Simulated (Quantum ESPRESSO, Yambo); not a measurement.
Two runs on BN (R3m).

It takes space group R3m (No. 160, trigonal). Conventional cell: a = 2.502 Å, b = 2.502 Å, c = 10.119 Å, α = 90.00°, β = 90.00°, γ = 120.00°. Nearest to B lie 3 N at 1.44 Å. Nearest to N lie 3 B at 1.44 Å. Farther neighbours and most contacts between anions are not listed.

```
B N
1.0
     1.25112    0.72234    3.37293
    -1.25112    0.72234    3.37293
     0.00000   -1.44467    3.37293
B N
1 1
Direct
  0.99967 0.99967 0.99967
  0.33276 0.33276 0.33276
```

The cell and positions are those that the Materials Project relaxed with its own functionals (PBE, PBE+U or r2SCAN), kept fixed. This is not the form that BN usually takes at ambient conditions.

The first (Yambo, G0W0 on LDA, norm-conserving files, 4×4×4 mesh, 45 bands, screening to 129.3 eV, Godby-Needs plasmon pole) moved the gap on the mesh from 4.68 eV to 6.40 eV.

**Question.** What gap does the second give (Yambo, evGW on LDA, norm-conserving files, 4×4×4 mesh, 45 bands, screening to 129.3 eV, Godby-Needs plasmon pole, carried to self-consistency)?

7.18 eV, that is +0.78 eV from the first. Updating W too weakens the screening and widens the gap further.

A denser mesh or path gives a starting gap of 4.08 eV: the GW mesh misses a band edge, so its gaps are not the fundamental one.

The 4×4×4 mesh is coarse for this cell, which bears on the long-range parts of exchange and screening.

Measured cost of this study's runs, whether or not they are used above (LDA, BN, 2 atoms, cutoff 72 Ry), all on 4 MPI ranks of Arm Neoverse V2, shared host:

| program | run | k-mesh | bands | runs | wall time |
| --- | --- | --- | --- | --- | --- |
| Quantum ESPRESSO's pw.x | SCF | 10×10×10 | – | 1 | 6.7 s |
| Quantum ESPRESSO's pw.x | states at fixed density | 4×4×4 | 45 | 1 | 2.3 s |

Each time is that of one step. Some steps read the files of earlier runs, which need not all be listed here.

[Paths, hosts, dates, memory and timing lines, banners, echoed tables and standing remarks are left out of the program output.]

[Logs are printed without paths, hosts, clocks, repeated set-up lines and the standing remarks that a program may print on its own settings, such as how far it seeks lower states.]

[Runs of the session that timed out or met a known fault of the program may be left out.]

[Hosts, paths, dates, database ids (printed as entryN), source tags and the programs' standing remarks are cut or masked in the printed files.]

[This study's Quantum ESPRESSO runs used version 7.5.]
